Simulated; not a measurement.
# BN (F-43m): energy less the reference against volume, fitted and tested on a withheld row

System: BN (F-43m), 1 B and 1 N in the cell. From the study “BN (F-43m): zone-centre modes under pressure”.

Method: DFT PBE, scalar-relativistic, plane waves, PAW; PAW set soft_1. Settings shared by all rows: cutoff 420 eV, 12×12×12 k-mesh. Only the zone centre was solved, so an instability at another wavevector cannot show here.

Each row is one cell with its response, relaxed at fixed volume as far as symmetry leaves anything free; energies are extrapolated to zero smearing, and E0 is that at rest; shape and atoms are relaxed in each cell where symmetry leaves them free.

Computed values, one withheld:

| volume (Å³/atom) | energy less the reference (meV/atom) |
| --- | --- |
| 5.3549 | ? |
| 5.4739 | 50.13 |
| 5.5929 | 27.22 |
| 5.7118 | 11.70 |
| 5.8308 | 2.83 |
| 5.8903 | 0.64 |
| 5.9498 | 0.00 |
| 6.0688 | 2.63 |
| 6.1878 | 10.31 |
| 6.3068 | 22.59 |

Q: Choose a law, fit it, and give the withheld energy less the reference (volume = 5.3549 Å³/atom).

**Law.** Energy against volume follows the Birch–Murnaghan form, which is a polynomial in the Eulerian strain: third order, a cubic in t = (V/5.8903)^(−2/3) − 1. In symbols, E = c0 + c1 t + c2 t² + c3 t³, with energy less the reference in meV/atom.

**Fit.** Least squares on 9 rows gives c0 = 0.66588, c1 = 208.982, c2 = 15648.3 and c3 = -2204.17.

| volume (Å³/atom) | t | computed | fit | computed − fit |
| --- | --- | --- | --- | --- |
| 5.4739 | 0.050091 | 50.13 | 50.121 | 0.009 |
| 5.5929 | 0.035143 | 27.22 | 27.240 | -0.020 |
| 5.7118 | 0.020727 | 11.70 | 11.700 | 0.000 |
| 5.8308 | 0.0067914 | 2.83 | 2.806 | 0.024 |
| 5.8903 | 0 | 0.64 | 0.666 | -0.026 |
| 5.9498 | -0.0066781 | 0.00 | -0.031 | 0.031 |
| 6.0688 | -0.019706 | 2.63 | 2.641 | -0.011 |
| 6.1878 | -0.032315 | 10.31 | 10.328 | -0.018 |
| 6.3068 | -0.044526 | 22.59 | 22.579 | 0.011 |

The slope vanishes at t = -0.006668, so the minimum lies at V = 5.8903 × (1 + t)^(−3/2) = 5.95 Å³/atom. There B = V d²E/dV² = (4/9)(1 + t)² (d²E/dt²) / V = 371 GPa.

**Prediction.** At volume = 5.3549 Å³/atom, t = 0.065591, so the law predicts 81.074 meV/atom. The computed value is 81.04 meV/atom, 0.034 below the prediction. The row lies beyond the fitted rows, so this is an extrapolation. The miss is 1.8 times the rms residual of the fit, 0.019.

Wall times in the study that this comes from, which may hold more runs than are used here (PBE, BN, 2 atoms, k-mesh 12×12×12, cutoff 420 eV), all on 4 threads of Arm Neoverse V2, shared host:

| run | runs | wall time |
| --- | --- | --- |
| cell relaxation | 2 | 0.6 to 1.2 s each |
| DFPT phonons and Raman tensors | 1 | 17 s |
| SCF | 9 | 0.29 to 0.31 s each |
| DFPT phonons | 9 | 2.7 to 2.9 s each |

[Hosts, paths, dates, database ids (printed as entryN), source tags and the programs' standing remarks are cut or masked in the printed files.]
